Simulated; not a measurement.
## Charge state −1 of Ge_Si in SiO2 (P3_121)

Aim: the structure, spin and electronic states of Ge_Si in SiO2 (P3_121) with charge −1. The model is a cell of 72 host atoms with 1 Si taken out and 1 Ge put in.

Calculated with an electronic-structure code; plane-wave PAW DFT, r2SCAN; relaxation and single points of a defect supercell at fixed charge in a uniform background.

### 1. Set-up

The cell holds 72 atoms: 23 Si, 48 O and 1 Ge. Cell: a = 9.842 Å, b = 9.842 Å, c = 10.833 Å, α = 90.0°, β = 90.0°, γ = 120.0°. It derives from SiO2 (space group P3_121). Nearest the centre at fractional (0.266, 0.266, 0.500): Ge10 at 0.00 Å, O9 at 1.61 Å, O14 at 1.61 Å, O16 at 1.62 Å, O4 at 1.62 Å, Si30 at 3.06 Å, Si38 at 3.06 Å, Si12 at 3.06 Å. The cell carries charge −1.

The host's dielectric constants go in as inputs: (2.49, 2.49, 2.52) for the electrons alone, (4.64, 4.64, 4.86) with the ions, computed on the host (DFPT, PBEsol, on the r2SCAN cell), and a cell off the functional's own equilibrium shifts the ionic part.

The cell's shortest repeat is 9.8 Å.

Spin is on, and the cell's moment is fixed at 1 μB.

### 2. Geometry, r2SCAN

Random displacements of about 0.05 Å break the site symmetry at the start, so that the relaxation can reach a distorted minimum if there is one. Forces are taken at one point at (¼, ¼, ¼). The cell holds 1 electron more than the neutral one, with a uniform background that keeps it neutral on the whole. The electron count is odd, so at least one spin is unpaired; this run locks the moment at 1 μB.

qm1_M1.relax/input.yaml

```yaml
crystal:
  lattice:
    - [9.84220413, 0.0, 0.0]
    - [-4.92110207, 8.52359881, 0.0]
    - [0.0, 0.0, 10.83306953]
  atoms:
    - { symbol: Si, position: [0.26551436, 0.26551436, 0.0] }
    - { symbol: Si, position: [0.0, 0.23448564, 0.33333333] }
    - { symbol: Si, position: [0.23448564, 0.0, 0.16666667] }
    - { symbol: O, position: [0.13451903, 0.2066065, 0.39229212] }
    - { symbol: O, position: [0.2933935, 0.42791253, 0.05895878] }
    - { symbol: O, position: [0.07208747, 0.36548097, 0.22562545] }
    - { symbol: O, position: [0.2066065, 0.13451903, 0.10770788] }
    - { symbol: O, position: [0.36548097, 0.07208747, 0.27437455] }
    - { symbol: O, position: [0.42791253, 0.2933935, 0.44104122] }
    - { symbol: Ge, position: [0.26551436, 0.26551436, 0.5] }
    - { symbol: Si, position: [0.0, 0.23448564, 0.83333333] }
    - { symbol: Si, position: [0.23448564, 0.0, 0.66666667] }
    - { symbol: O, position: [0.13451903, 0.2066065, 0.89229212] }
    - { symbol: O, position: [0.2933935, 0.42791253, 0.55895878] }
    - { symbol: O, position: [0.07208747, 0.36548097, 0.72562545] }
    - { symbol: O, position: [0.2066065, 0.13451903, 0.60770788] }
    - { symbol: O, position: [0.36548097, 0.07208747, 0.77437455] }
    - { symbol: O, position: [0.42791253, 0.2933935, 0.94104122] }
    - { symbol: Si, position: [0.26551436, 0.76551436, 0.0] }
    - { symbol: Si, position: [0.0, 0.73448564, 0.33333333] }
    - { symbol: Si, position: [0.23448564, 0.5, 0.16666667] }
    - { symbol: O, position: [0.13451903, 0.7066065, 0.39229212] }
    - { symbol: O, position: [0.2933935, 0.92791253, 0.05895878] }
    - { symbol: O, position: [0.07208747, 0.86548097, 0.22562545] }
    - { symbol: O, position: [0.2066065, 0.63451903, 0.10770788] }
    - { symbol: O, position: [0.36548097, 0.57208747, 0.27437455] }
    - { symbol: O, position: [0.42791253, 0.7933935, 0.44104122] }
    - { symbol: Si, position: [0.26551436, 0.76551436, 0.5] }
    - { symbol: Si, position: [0.0, 0.73448564, 0.83333333] }
    - { symbol: Si, position: [0.23448564, 0.5, 0.66666667] }
    - { symbol: O, position: [0.13451903, 0.7066065, 0.89229212] }
    - { symbol: O, position: [0.2933935, 0.92791253, 0.55895878] }
    - { symbol: O, position: [0.07208747, 0.86548097, 0.72562545] }
    - { symbol: O, position: [0.2066065, 0.63451903, 0.60770788] }
    - { symbol: O, position: [0.36548097, 0.57208747, 0.77437455] }
    - { symbol: O, position: [0.42791253, 0.7933935, 0.94104122] }
    - { symbol: Si, position: [0.76551436, 0.26551436, 0.0] }
    - { symbol: Si, position: [0.5, 0.23448564, 0.33333333] }
    - { symbol: Si, position: [0.73448564, 0.0, 0.16666667] }
    - { symbol: O, position: [0.63451903, 0.2066065, 0.39229212] }
    - { symbol: O, position: [0.7933935, 0.42791253, 0.05895878] }
    - { symbol: O, position: [0.57208747, 0.36548097, 0.22562545] }
    - { symbol: O, position: [0.7066065, 0.13451903, 0.10770788] }
    - { symbol: O, position: [0.86548097, 0.07208747, 0.27437455] }
    - { symbol: O, position: [0.92791253, 0.2933935, 0.44104122] }
    - { symbol: Si, position: [0.76551436, 0.26551436, 0.5] }
    - { symbol: Si, position: [0.5, 0.23448564, 0.83333333] }
    - { symbol: Si, position: [0.73448564, 0.0, 0.66666667] }
    - { symbol: O, position: [0.63451903, 0.2066065, 0.89229212] }
    - { symbol: O, position: [0.7933935, 0.42791253, 0.55895878] }
    - { symbol: O, position: [0.57208747, 0.36548097, 0.72562545] }
    - { symbol: O, position: [0.7066065, 0.13451903, 0.60770788] }
    - { symbol: O, position: [0.86548097, 0.07208747, 0.77437455] }
    - { symbol: O, position: [0.92791253, 0.2933935, 0.94104122] }
    - { symbol: Si, position: [0.76551436, 0.76551436, 0.0] }
    - { symbol: Si, position: [0.5, 0.73448564, 0.33333333] }
    - { symbol: Si, position: [0.73448564, 0.5, 0.16666667] }
    - { symbol: O, position: [0.63451903, 0.7066065, 0.39229212] }
    - { symbol: O, position: [0.7933935, 0.92791253, 0.05895878] }
    - { symbol: O, position: [0.57208747, 0.86548097, 0.22562545] }
    - { symbol: O, position: [0.7066065, 0.63451903, 0.10770788] }
    - { symbol: O, position: [0.86548097, 0.57208747, 0.27437455] }
    - { symbol: O, position: [0.92791253, 0.7933935, 0.44104122] }
    - { symbol: Si, position: [0.76551436, 0.76551436, 0.5] }
    - { symbol: Si, position: [0.5, 0.73448564, 0.83333333] }
    - { symbol: Si, position: [0.73448564, 0.5, 0.66666667] }
    - { symbol: O, position: [0.63451903, 0.7066065, 0.89229212] }
    - { symbol: O, position: [0.7933935, 0.92791253, 0.55895878] }
    - { symbol: O, position: [0.57208747, 0.86548097, 0.72562545] }
    - { symbol: O, position: [0.7066065, 0.63451903, 0.60770788] }
    - { symbol: O, position: [0.86548097, 0.57208747, 0.77437455] }
    - { symbol: O, position: [0.92791253, 0.7933935, 0.94104122] }
  host:
    repeats: [2, 2, 2]
    atoms:
      - { symbol: Si, position: [0.53102872, 0.53102872, 0.0] }
      - { symbol: Si, position: [0.0, 0.46897128, 0.66666667] }
      # ... 7 more atoms of the perfect host
total_charge: -1
basis:
  ecutwfc: 500
  xc_grid: 2
hamiltonian:
  xc: r2scan
  pseudopotentials: { kind: paw, paw: { folder: soft_1 } }
kpoints:
  mp_grid: { grid: [1, 1, 1], shift: [0.25, 0.25, 0.25] }
magnetization:
  spin_polarized: true
  initial_magnetization: 1
  spin_locking: { lock_magnetization: hard }
scf:
  occupations: { method: fixed }
  max_iter: 100
output:
  forces: true
  charged_corrections:
    epsilon: [2.49, 2.49, 2.52]
    static_epsilon: [4.64, 4.64, 4.86]
    defect_position: [0.265514, 0.265514, 0.5]
relax:
  f_tol: 0.02
  max_steps: 80
  random_displacement: { amplitude: 0.05, seed: 8218 }
checkpoint:
  write: "../qm1_M1.relax.run"
  compress: false
  write_wavefunctions: true
  write_every: 100000
```

The run is started by

```
$ dft run input.yaml --threads 8 --pin off --max-ram 22609MiB --backend cpu --events-out ev --progress --plain --runs-dir out
```

Numbers of over 12 decimals in the logs are rounded to 6 here.

The log of the run:

```text
[... repeated set-up lines and file paths are left out, and long positions are rounded to six places ...]
Warning: This run holds its total moment fixed (magnetization.spin_locking.lock_magnetization: hard) and mixes its density by anderson or broyden (scf.mixing.algorithm, typed or taken by auto). [...]
Engine: dft, aarch64-unknown-linux-gnu
Pseudopotentials: kind: paw
Pseudopotential: Si, paw, valence charge 4, recommended cutoff 500 eV (meta_gga), soft_1/Si.paw
Pseudopotential: O, paw, valence charge 6, recommended cutoff 500 eV (meta_gga), soft_1/O.paw
Pseudopotential: Ge, paw, valence charge 14, recommended cutoff 500 eV (meta_gga), soft_1/Ge.paw
Functional definition: r2SCAN
  parameter k0 = 0.174
  parameter k1 = 0.065
  parameter a1 = 4.9479
  exchange = r2scan_x(k0 = k0, k1 = k1, a1 = a1)
  correlation = r2scan_c
Crystal: 72 atoms, lattice volume = 908.797 Å³
Basis set: ecut = 500 eV, 23025 PW (Γ), exchange–correlation on 144×144×160 points (8 copies of the dense FFT grid, shifted against one another)
Bands: 270, of which v1, the nominal top of the filled ones, is band 198 counted from 1 (197 counted from 0)
Symmetry: 1 space group operations
k-points: 1
Non-local potential: Si, projectors of the file, l = 0: 2, l = 1: 2, l = 2: 1
Non-local potential: O, projectors of the file, l = 0: 2, l = 1: 2, l = 2: 1
Non-local potential: Ge, projectors of the file, l = 0: 2, l = 1: 2, l = 2: 3, l = 3: 1
PAW form: soft (Blöchl's): semilocal exchange-correlation on the pseudo side does not see the compensation charge
PAW frozen core: Si, regenerated for the run's functional (the file was generated under x = pbe(κ = 0.804, μ = 0.219515), c = pbe(β = 0.066725))
PAW frozen core: O, regenerated for the run's functional (the file was generated under x = pbe(κ = 0.804, μ = 0.219515), c = pbe(β = 0.066725))
PAW frozen core: Ge, regenerated for the run's functional (the file was generated under x = pbe(κ = 0.804, μ = 0.219515), c = pbe(β = 0.066725))
PAW one-centre angular grid: Si, 302 points (default); XC on 160 Gauss nodes
PAW one-centre angular grid: O, 302 points (default); XC on 160 Gauss nodes
PAW one-centre angular grid: Ge, 590 points (default); XC on 160 Gauss nodes
Initial density: superposition of atomic densities (chi_scale 0.1, normalization cell, long waves kept (reshape's long-wave potential 0.31 eV rms))
Starting moments: Σ|m| = 1 μB on 72 of 72 sites
Initial wavefunctions: pseudopotential atomic-orbital guess
Functional: x = r2scan, c = r2scan; τ floored in thin density (d = 2e-4 eV/Å³)
SCF iter   1: F=—  HF=-46396.110232 eV  |F-HF|=—  |Δ(HF+E_count)|=         —  Δρ=6.34e-2 (↑6.27e-2 ↓6.34e-2)  dr2=1.34e2  dr2_τ=3.99e0  dr2_m=3.90e-2  M=1.000 μB ∫|m|=1.020 μB  β_m=1.20  ethr=3.10e-3  ⟨swp⟩=5.0  Hψ=1950  notcnv=0  defer=140
preconditioner: auto → Resta (q_TF=auto, 2.375 Å⁻¹)  ε∞=2.9  [insulator: Δε(μ)=0.726 eV  Ē_g=15.190 eV  n_scr=212 (ndim 8)  ℏωp=20.9 eV  f_vac=0.005  ε∞_Penn≈2.9]
spin=Collinear: Resta preconditioning applied to the charge; magnetization (m = ρ↑ − ρ↓) channel mixes plain (no charge-response kernel on spin).
SCF iter   2: F=—  HF=-46370.956251 eV  |F-HF|=—  |Δ(HF+E_count)|=    2.52e1  Δρ=3.22e-2 (↑3.22e-2 ↓3.22e-2)  dr2=3.57e1  dr2_τ=3.82e-1  dr2_m=1.37e-2  M=1.000 μB ∫|m|=1.069 μB  β_m=1.20  ethr=3.10e-3  ⟨swp⟩=3.0  Hψ=968  notcnv=0  defer=139  κ⁻¹=1.0e0(r=1)
SCF iter   3: F=—  HF=-46368.252750 eV  |F-HF|=—  |Δ(HF+E_count)|=    2.70e0  Δρ=1.62e-2 (↑1.61e-2 ↓1.62e-2)  dr2=4.67e0  dr2_τ=8.28e-2  dr2_m=3.58e-3  M=1.000 μB ∫|m|=1.058 μB  β_m=1.20  ethr=3.10e-3  ⟨swp⟩=3.0  Hψ=817  notcnv=0  defer=137  κ⁻¹=5.2e-2(r=2)
SCF iter   4: F=—  HF=-46368.794269 eV  |F-HF|=—  |Δ(HF+E_count)|=   5.42e-1  Δρ=1.03e-2 (↑1.03e-2 ↓1.00e-2)  dr2=1.51e0  dr2_τ=3.76e-2  dr2_m=1.73e-3  M=1.000 μB ∫|m|=1.051 μB  β_m=1.20  ethr=1.18e-3  ⟨swp⟩=2.5  Hψ=490  notcnv=0  defer=140  κ⁻¹=7.3e-3(r=3)
SCF iter   5: F=—  HF=-46369.049355 eV  |F-HF|=—  |Δ(HF+E_count)|=   2.55e-1  Δρ=1.34e-3 (↑1.34e-3 ↓1.23e-3)  dr2=4.69e-2  dr2_τ=9.40e-4  dr2_m=1.50e-3  M=1.000 μB ∫|m|=1.031 μB  β_m=1.20  ethr=3.83e-4  ⟨swp⟩=3.0  Hψ=781  notcnv=0  defer=140  κ⁻¹=3.9e-4(r=4)
SCF iter   6: F=—  HF=-46369.064469 eV  |F-HF|=—  |Δ(HF+E_count)|=   1.51e-2  Δρ=9.08e-4 (↑9.08e-4 ↓8.79e-4)  dr2=1.69e-2  dr2_τ=4.66e-4  dr2_m=3.65e-5  M=1.000 μB ∫|m|=1.031 μB  β_m=1.20  ethr=1.19e-5  ⟨swp⟩=2.5  Hψ=799  notcnv=0  defer=141  κ⁻¹=7.3e-5(r=5)
SCF iter   7: F=—  HF=-46369.075766 eV  |F-HF|=—  |Δ(HF+E_count)|=   1.13e-2  Δρ=3.67e-4 (↑3.67e-4 ↓3.26e-4)  dr2=2.26e-3  dr2_τ=6.70e-5  dr2_m=9.45e-5  M=1.000 μB ∫|m|=1.036 μB  β_m=1.20  ethr=4.27e-6  ⟨swp⟩=2.5  Hψ=747  notcnv=0  defer=141  κ⁻¹=1.3e-5(r=6)
SCF iter   8: F=—  HF=-46369.077973 eV  |F-HF|=—  |Δ(HF+E_count)|=   2.21e-3  Δρ=1.35e-4 (↑1.35e-4 ↓1.27e-4)  dr2=4.05e-4  dr2_τ=7.52e-6  dr2_m=7.01e-6  M=1.000 μB ∫|m|=1.034 μB  β_m=1.20  ethr=5.73e-7  ⟨swp⟩=2.0  Hψ=833  notcnv=0  defer=141  κ⁻¹=5.0e-6(r=7)
SCF iter   9: F=—  HF=-46369.078227 eV  |F-HF|=—  |Δ(HF+E_count)|=   2.54e-4  Δρ=6.41e-5 (↑6.41e-5 ↓5.83e-5)  dr2=8.31e-5  dr2_τ=2.09e-6  dr2_m=3.27e-6  M=1.000 μB ∫|m|=1.032 μB  β_m=1.20  ethr=1.02e-7  ⟨swp⟩=2.0  Hψ=762  notcnv=0  defer=141  κ⁻¹=6.6e-7(r=8)
SCF iter  10: F=—  HF=-46369.078277 eV  |F-HF|=—  |Δ(HF+E_count)|=   5.02e-5  Δρ=2.95e-5 (↑2.81e-5 ↓2.95e-5)  dr2=1.85e-5  dr2_τ=4.23e-7  dr2_m=1.50e-7  M=1.000 μB ∫|m|=1.032 μB  β_m=1.20  ethr=2.10e-8  ⟨swp⟩=2.0  Hψ=798  notcnv=0  defer=141  κ⁻¹=5.3e-7(r=8)
SCF iter  11: F=—  HF=-46369.078294 eV  |F-HF|=—  |Δ(HF+E_count)|=   1.64e-5  Δρ=1.38e-5 (↑1.38e-5 ↓1.20e-5)  dr2=3.36e-6  dr2_τ=7.64e-8  dr2_m=1.06e-7  M=1.000 μB ∫|m|=1.033 μB  β_m=1.20  ethr=2.53e-9  ⟨swp⟩=4.0  Hψ=1627  notcnv=0  κ⁻¹=1.1e-6(r=8)
SCF iter  12: F=-46369.078297 eV  HF=-46369.078296 eV  |F-HF|=5.47e-7  |Δ(HF+E_count)|=   2.91e-6  Δρ=7.09e-6 (↑6.82e-6 ↓7.09e-6)  dr2=1.09e-6  dr2_τ=1.55e-8  dr2_m=5.59e-9  M=1.000 μB ∫|m|=1.032 μB  ethr=8.50e-10  ⟨swp⟩=3.0  Hψ=1148  notcnv=0
SCF 1 converged in 12 iterations: F = -46369.078297 eV  dr2 = 1.09e-6
  greatest PAW one-centre occupation: 0.999 electrons in one spin orbital (limit 2), on the Ge atom at site 9 (counted from 0), in its partial waves of l = 2
relax step   1: F+E_penalty+E_count = -46369.07829704 eV  Δ(F+E_penalty+E_count) = +0.000e0 eV  max|allowed force component| = 9.533e0 eV/Å  Δτ_max = 0.0000 Å  (12 SCF iters, dr2 threshold 1.00e-5 eV, accepted)
[... the SCF cycles and remarks between the steps are left out from here to the last step ...]
[...]
SCF iter   4: F=—  HF=-46374.416235 eV  |F-HF|=—  |Δ(HF+E_count)|=   8.37e-5  Δρ=7.22e-5 (↑6.86e-5 ↓7.22e-5)  dr2=7.49e-5  dr2_τ=1.53e-6  dr2_m=7.08e-7  M=1.000 μB ∫|m|=1.144 μB  β_m=1.20  ethr=2.49e-7  ⟨swp⟩=2.0  Hψ=803  notcnv=0  defer=137  κ⁻¹=1.3e-3(r=3)
SCF iter   5: F=—  HF=-46374.417023 eV  |F-HF|=—  |Δ(HF+E_count)|=   7.88e-4  Δρ=4.54e-5 (↑4.54e-5 ↓4.15e-5)  dr2=2.93e-5  dr2_τ=5.65e-7  dr2_m=2.64e-7  M=1.000 μB ∫|m|=1.144 μB  β_m=1.20  ethr=1.90e-8  ⟨swp⟩=2.0  Hψ=587  notcnv=0  defer=135  κ⁻¹=5.9e-4(r=4)
SCF iter   6: F=—  HF=-46374.417036 eV  |F-HF|=—  |Δ(HF+E_count)|=   1.30e-5  Δρ=1.06e-5 (↑8.36e-6 ↓1.06e-5)  dr2=1.67e-6  dr2_τ=3.34e-8  dr2_m=9.16e-8  M=1.000 μB ∫|m|=1.144 μB  β_m=1.20  ethr=7.41e-9  ⟨swp⟩=2.0  Hψ=795  notcnv=0  defer=135  κ⁻¹=9.8e-5(r=5)
SCF iter   7: F=—  HF=-46374.417037 eV  |F-HF|=—  |Δ(HF+E_count)|=   7.23e-7  Δρ=4.45e-6 (↑4.45e-6 ↓4.20e-6)  dr2=4.47e-7  dr2_τ=9.08e-9  dr2_m=1.57e-9  M=1.000 μB ∫|m|=1.144 μB  β_m=1.20  ethr=4.24e-10  ⟨swp⟩=2.5  Hψ=801  notcnv=0  defer=135  κ⁻¹=1.3e-5(r=6)
SCF iter   8: F=—  HF=-46374.417037 eV  |F-HF|=—  |Δ(HF+E_count)|=   3.19e-7  Δρ=2.57e-6 (↑2.48e-6 ↓2.57e-6)  dr2=1.44e-7  dr2_τ=2.89e-9  dr2_m=1.02e-9  M=1.000 μB ∫|m|=1.144 μB  β_m=1.20  ethr=1.13e-10  ⟨swp⟩=2.0  Hψ=800  notcnv=0  defer=135  κ⁻¹=2.7e-6(r=7)
SCF iter   9: F=-46374.417037 eV  HF=-46374.417037 eV  |F-HF|=3.75e-8  |Δ(HF+E_count)|=   2.05e-7  Δρ=1.16e-6 (↑1.12e-6 ↓1.16e-6)  dr2=3.18e-8  dr2_τ=4.77e-10  dr2_m=1.93e-10  M=1.000 μB ∫|m|=1.144 μB  ethr=2.53e-11  ⟨swp⟩=4.5  Hψ=1602  notcnv=0
SCF 13 converged in 9 iterations: F = -46374.417037 eV  dr2 = 3.18e-8
relax step  13: F+E_penalty+E_count = -46374.41703710 eV  Δ(F+E_penalty+E_count) = -9.172e-4 eV  max|allowed force component| = 1.230e-2 eV/Å  Δτ_max = 0.0139 Å  (9 SCF iters, accepted)
NSCF: frozen V_eff on 1 k-points
the band table was solved once a step of the walk had ended and its energy, with any forces and stress, was formed, with the checks that follow a solve (2939 applications of the Hamiltonian). They found nothing against the state; [...]
iter 1 solved again at ethr=8.07e-12 eV; its pass at ethr=3.10e-3 eV (dr2=3.19e-8 eV) is discarded
SCF iter   1: F=—  HF=-46374.417037 eV  |F-HF|=—  |Δ(HF+E_count)|=         —  Δρ=1.16e-6 (↑1.12e-6 ↓1.16e-6)  dr2=3.18e-8  dr2_τ=4.77e-10  dr2_m=1.94e-10  M=1.000 μB ∫|m|=1.144 μB  β_m=1.20  ethr=8.07e-12  ⟨swp⟩=1.0  Hψ=1502  notcnv=0
SCF iter   2: F=-46374.417037 eV  HF=-46374.417037 eV  |F-HF|=2.29e-8  |Δ(HF+E_count)|=   1.78e-8  Δρ=8.61e-7 (↑8.61e-7 ↓8.43e-7)  dr2=1.89e-8  dr2_τ=2.44e-10  dr2_m=7.32e-12  M=1.000 μB ∫|m|=1.144 μB  ethr=8.06e-12  ⟨swp⟩=3.0  Hψ=1044  notcnv=0
SCF 14 converged in 2 iterations: F = -46374.417037 eV  dr2 = 1.89e-8
NSCF: frozen V_eff on 1 k-points
the band table was solved once a step of the walk had ended and its energy, with any forces and stress, was formed, with the checks that follow a solve (1849 applications of the Hamiltonian). They found nothing against the state; [...]
SCF converged after 2 iterations
Stability not checked: this state was not tested for a lower state beside it, because the mixer in use, unlike msr1, does not test its closes by its own steps (another_mixer; see scf.mixing.algorithm and scf.lower_state_search)
Magnetization: 1.0000 μB (198.0000 up, 197.0000 down)
Absolute magnetization: 1.1113 μB (∫|ρ↑−ρ↓|, with the PAW one-centre terms)
Spin contamination: 0.0040 ħ² per cell (⟨S²⟩ above its minimum at these occupations)
Per-site moments (μB) at R_I (Å): [(-2.4633343164121143e-6, 0.663856), (0.000285076, 0.655464), (-6.9538767310269755e-6, 0.662100), [... 69 left out ...]
Free energy (F): -46374.417037 eV
Harris-Foulkes:  -46374.417037 eV  (|F-HF|=2.29e-8)
Internal energy: -46374.417037 eV  (E = F + TS)
E sigma→0 (E₀):  -46374.417037 eV
Fermi energy:    6.315574 (↑ 6.315574, ↓ 2.637988) eV
--- Per-component energies (eV) ---
  E_band       = -2080.397235
  E_kinetic    = 9459.183779
  E_local      = -26162.978667  (includes V_loc(G=0)·N_el)
  E_nonlocal   = 3197.355384
  E_hartree    = 9932.695543
  E_xc         = -4742.298129
  E_vxc        = -6250.698071  (∫ρ·V_xc dr)
  E_paw        = -21917.113526  (= ΣΔE_a)
  E_vpaw       = -2579.406757  (= ΣTr[D̂ρ^β])
  E_aug_tail   = 0.013598  (compensation charges beyond the density's cutoff)
  E_vtau       = 390.742722  (kinetic-family band-sum trace: ∫τ·v_τ [+ j·A + Jᵃ·Aᵃ] dr)
  E_ewald      = -16136.898123
  E_core_change = -4.376896  (= ΣΔE_core)
  E_smearing   = -0.000000  (= −TS)
  E_closure    = -0.000000  (closes the sum)
  E_deformation_potential = -11.925670  (in the stress; not in F)
  Σ components = -46374.417037   (vs F -46374.417037, Δ=0.00e0)
--- Forces (eV/Å), atoms counted from 1 ---
  atom   1  Si    -0.00133410    -0.00433368     0.00103794
  atom   2  Si     0.00540617     0.00172497     0.00024589
  [... 1 atom left out ...]
  atom   4  O     -0.00254109    -0.00197720     0.00552936
  [... 4 atoms left out ...]
  atom   9  O      0.00602058    -0.00132925    -0.00207898
  atom  10  Ge    -0.00256085    -0.01056277    -0.00086903
  [... 1 atom left out ...]
  atom  12  Si     0.00143529     0.00809832     0.00120435
  [... 1 atom left out ...]
  atom  14  O     -0.00387698     0.01228496     0.00280504
  [... 1 atom left out ...]
  atom  16  O      0.00614267    -0.00188115    -0.00534900
  [... 13 atoms left out ...]
  atom  30  Si     0.00242018    -0.00467064    -0.00259883
  [... 1 atom left out ...]
  atom  32  O     -0.00216840    -0.00304356    -0.00311184
  [... 5 atoms left out ...]
  atom  38  Si    -0.00445638     0.00214721     0.00448435
  [... 34 atoms left out ...]
  max |Σ_I F_I| component: 9.40e-4 eV/Å
--- Charged-cell corrections in eV (Makov–Payne, q = -1.000 e, ε = [4.640, 4.640, 4.860]) ---
  F (periodic)     = -46374.417037  (uncorrected; the corrections below are reported, never added to it)
  E_corr1          = +0.447975  (monopole, q²α_M/2ε̄L, of the cell on which ε is isotropic)
  F Makov-Payne    = -46373.969063  (F + E_corr1; no measured alignment; for a localised charge, not one spread in a band: unchecked)
  no potential alignment in this run, which stands beside a crystal: run the host's input off dft write-host-input, and read the two finished runs by dft place-levels (neither reads a slab, a wire or a sheet, whose cell leaves a vacuum)
--- Band table (eV) ---
  k-point 0 ↑: bands = ["-19.9884", "-19.9830", "-19.7217", "-19.7123", [... 262 left out ...] "14.9442", "15.0282", "15.0907", "15.1267"]
  k-point 0 ↓: bands = ["-19.9130", "-19.8573", "-19.6380", "-19.6087", [... 262 left out ...] "14.9663", "15.0399", "15.1017", "15.1508"]
--- Relaxed structure (13 steps of the walk, 13 accepted, 0 SCFs on fresh bases) ---
  F+E_penalty+E_count = -46374.41703710 eV   max|allowed force component| = 1.230e-2 eV/Å
  atoms:
    - { symbol: Si, position: [0.266222, 0.265618, -7.731960572698583e-6] }
    - { symbol: Si, position: [0.004306, 0.242340, 0.317715] }
    [... 1 atom left out ...]
    - { symbol: O, position: [0.163480, 0.241952, 0.341183] }
    [... 4 atoms left out ...]
    - { symbol: O, position: [0.435804, 0.287984, 0.449980] }
    - { symbol: Ge, position: [0.240823, 0.240014, 0.499854] }
    [... 1 atom left out ...]
    - { symbol: Si, position: [0.242621, 0.003393, 0.682200] }
    [... 1 atom left out ...]
    - { symbol: O, position: [0.288688, 0.434821, 0.550012] }
    [... 1 atom left out ...]
    - { symbol: O, position: [0.241740, 0.162297, 0.658610] }
    [... 13 atoms left out ...]
    - { symbol: Si, position: [0.234090, 0.500151, 0.662449] }
    [... 1 atom left out ...]
    - { symbol: O, position: [0.290168, 0.934143, 0.563167] }
    [... 5 atoms left out ...]
    - { symbol: Si, position: [0.501036, 0.233417, 0.337436] }
    [... 34 atoms left out ...]
```

Wall time 5.1 min (8 threads of Arm Neoverse V2, shared host); peak memory 3.8 GiB.

(Part 1 of 2 ends here.)

[Logs are printed without paths, hosts, clocks, repeated set-up lines and the standing remarks that a program may print on its own settings, such as how far it seeks lower states.]

[Hosts, paths, dates, database ids (printed as entryN), source tags and the programs' standing remarks are cut or masked in the printed files.]

[A defect's name tells the site on which it was built; relaxed atoms can leave that site.]

[For some hosts the program warned that the k-mesh of the response run may be too coarse for force constants and the static dielectric constant; such warnings are not shown here.]
